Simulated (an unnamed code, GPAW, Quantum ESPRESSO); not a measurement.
# Monolayer MgCl2: surface electronic structure, part 3 of 9

Aim: the bands that angle-resolved photoemission would see on monolayer MgCl2, and the vacuum level.

unnamed code, Quantum ESPRESSO 7.5 and GPAW 26.7.0; DFT, LDA, plane-wave PAW, default files, scalar-relativistic (the session's first sound run).

So far, gap on the k-mesh (eV): step 2 (the crystal that the slab is cut from) 4.51.

## Step 4: Layer-resolved bands, DOS and potential (continued)

The intensity has structure finer than the step of the table below, so its rows give means over 0.5 eV, whole bins alone (the curve runs from -14.8 to 1.44 eV). Peaks (eV: height): Cl K-beta -0.66: 100.0; Cl K-beta, E along x -1.46: 93.3, -0.26: 91.6; Cl K-beta, E along y -1.46: 93.3, -0.26: 91.6; Cl K-beta, E along z -0.76: 145; Cl L2,3 -12.66: 99.1.

Shapes are the site's partial DOS without matrix elements, which overweights lines from ligand s bands. The intensity by emission energy less the core level's binding energy, zero at the valence-band maximum; means over each step; values in % of the unpolarised maximum:

```
emission energy less the core level's binding energy (eV)  Cl K-beta  Cl K-beta, E along x  Cl K-beta, E along y  Cl K-beta, E along z  Cl L2,3  Mg L2,3
                                                    -14.5      0.198                 0.189                 0.189                 0.218     4.60     1.94
                                                    -14.0      0.226                 0.207                 0.207                 0.264     8.69     3.97
                                                    -13.5      0.271                 0.230                 0.230                 0.354     21.7     11.6
                                                    -13.0      0.341                 0.262                 0.262                 0.499     64.0     34.1
                                                    -12.5      0.374                 0.287                 0.287                 0.549     88.8     30.3
                                                    -12.0      0.349                 0.300                 0.300                 0.448     37.2     9.41
                                                    -11.5      0.340                 0.320                 0.320                 0.381     12.7     3.45
                                                    -11.0      0.357                 0.349                 0.349                 0.371     6.02     1.77
                                                    -10.5      0.387                 0.387                 0.387                 0.388     3.50     1.09
                                                    -10.0      0.428                 0.433                 0.433                 0.420     2.29    0.741
                                                     -9.5      0.480                 0.488                 0.488                 0.463     1.61    0.546
                                                     -9.0      0.543                 0.555                 0.555                 0.519     1.20    0.427
                                                     -8.5      0.621                 0.637                 0.637                 0.588    0.926    0.350
                                                     -8.0      0.719                 0.740                 0.740                 0.675    0.737    0.301
                                                     -7.5      0.842                 0.871                 0.871                 0.784    0.601    0.272
                                                     -7.0       1.00                  1.04                  1.04                 0.923    0.500    0.258
                                                     -6.5       1.22                  1.27                  1.27                  1.11    0.423    0.260
                                                     -6.0       1.51                  1.59                  1.59                  1.35    0.363    0.280
                                                     -5.5       1.93                  2.05                  2.05                  1.69    0.316    0.327
                                                     -5.0       2.57                  2.76                  2.76                  2.18    0.279    0.425
                                                     -4.5       3.64                  3.99                  3.99                  2.95    0.252    0.638
                                                     -4.0       5.74                  6.48                  6.48                  4.26    0.237     1.22
                                                     -3.5       11.1                  13.1                  13.1                  6.97    0.263     4.87
                                                     -3.0       24.6                  30.2                  30.2                  13.5    0.720     56.0
                                                     -2.5       38.1                  44.3                  44.3                  25.6     1.23     69.0
                                                     -2.0       59.0                  62.3                  62.3                  52.3     1.12     26.9
                                                     -1.5       89.2                  89.4                  89.4                  89.0    1.000     12.2
                                                     -1.0       93.3                  77.8                  77.8                   124    0.445     2.59
                                                     -0.5       97.2                  84.2                  84.2                   123    0.280     1.58
                                                      0.0       70.1                  75.8                  75.8                  58.7    0.155    0.660
                                                      0.5       26.6                  29.3                  29.3                  21.3    0.105    0.237
                                                      1.0       10.8                  11.3                  11.3                  9.90   0.0924    0.176
```

Shapes are the site's partial DOS without matrix elements, which overweights lines from ligand s bands. Emission peaks, by row:

```csv
line,energy (eV),height (%)
Cl K-beta,-1.389,93.17
Cl K-beta,-0.6393,100
"Cl K-beta, E along x",-1.439,93.28
"Cl K-beta, E along x",-0.2393,91.77
"Cl K-beta, E along y",-1.439,93.28
"Cl K-beta, E along y",-0.2393,91.77
"Cl K-beta, E along z",-0.7393,145.5
"Cl L2,3",-12.64,100
"Mg L2,3",-12.79,42.63
"Mg L2,3",-2.739,100
```

The spectra weight each projected shell by its atomic cross section (Dirac–Hartree–Slater) and angular factor, for linear light with the analyser at 0° from the polarisation. Broadening, on top of any smearing of the DOS itself: a Gaussian of 0.6 eV and a Lorentzian of 0.2 eV plus 0.05 times the binding energy (full widths), Fermi edge at 77 K. Each atom is damped by exp[−depth/(λ cos θ)], θ = 0° from the normal, λ from the universal curve. Curves are cut 10 eV under the photon energy, above any shell that the free atom's threshold puts out of reach, or at the lower edge of the window: 11.2 eV at 21.2 eV, 14.8 eV at 40.8 eV, 14.8 eV at 1486.7 eV and 14.8 eV at 8047.8 eV. A star in tables and legends marks shells that hold the states left over by the projection (0.9 % of the filled ones), a stand-in for orbitals that the files don't project on. Dipole terms alone, which is rough above 3 keV; no background, satellites or final-state effects.

Share of each shell in the spectrum's area (%), by photon energy:

```csv
shell,21.2 eV,40.8 eV,1486.7 eV,8047.8 eV
Cl 3s,0.0,63.4,59.4,90.1
Cl 3p,99.9,32.6,39.5,8.7
Mg 3s,0.1,3.6,1.1,1.2
```

Regions along c: top from 9.8 to 14.1 Å, middle from 8.2 to 9.4 Å.

States with weight above 0.08 nearest the zero at M of the zone, within the window kept, -3.0 to 7.6 eV (levels that the program groups as degenerate share a row):

```csv
E (eV),"weight, total","weight, top","weight, middle"
-2.98,1.00,0.31,0.18
-1.78,1.00,0.37,0.07
-1.37,1.00,0.33,0.15
-0.90,2.00,0.55,0.57
-0.39,1.00,0.39,0.06
6.96,2.00,0.59,0.43
```

States with weight above 0.08 nearest the zero at Γ of the zone, within the window kept, -3.0 to 7.6 eV (levels that the program groups as degenerate share a row):

```
E (eV)  weight, total  weight, top  weight, middle
 -1.77           1.00         0.27            0.32
 -1.37           2.00         0.68            0.26
 -0.63           1.00         0.28            0.25
 -0.06           2.00         0.75            0.16
  5.18           1.00         0.31            0.18
  6.31           1.00         0.35            0.12
```

States with weight above 0.08 nearest the zero at X of the zone, within the window kept, -3.0 to 7.6 eV (levels that the program groups as degenerate share a row):

| E (eV) | weight, total | weight, top | weight, middle |
| --- | --- | --- | --- |
| -2.83 | 1.00 | 0.56 | 0.18 |
| -1.70 | 1.00 | 0.23 | 0.23 |
| -1.20 | 1.00 | 0.00 | 0.11 |
| -0.76 | 1.00 | 0.12 | 0.23 |
| -0.39 | 1.00 | 0.33 | 0.15 |
| 0.00 | 1.00 | 0.74 | 0.09 |
| 6.77 | 1.00 | 0.10 | 0.24 |

The largest force component on a free atom is 0.048 eV/Å, a little over the usual target of 0.03 eV/Å.

Cost of the run (unnamed code, SCF, states at listed k-points, fields at the nuclei and DOS, LDA, MgCl2, 3 atoms, k-mesh 8×8×1, cutoff 420 eV): 5.2 s of wall time on 4 threads of Intel Xeon Platinum 8488C (Sapphire Rapids), shared host.

(Continued in part 4 of 9.)

[Logs are printed without paths, hosts, clocks, repeated set-up lines and the standing remarks that a program may print on its own settings, such as how far it seeks lower states.]

[Hosts, paths, dates, database ids (printed as entryN), source tags and the programs' standing remarks are cut or masked in the printed files.]

[Maps of the electrostatic potential energy from the unnamed code leave out the sawtooth potential of an applied field or a dipole correction, so their vacuum need not be flat; work functions include it.]
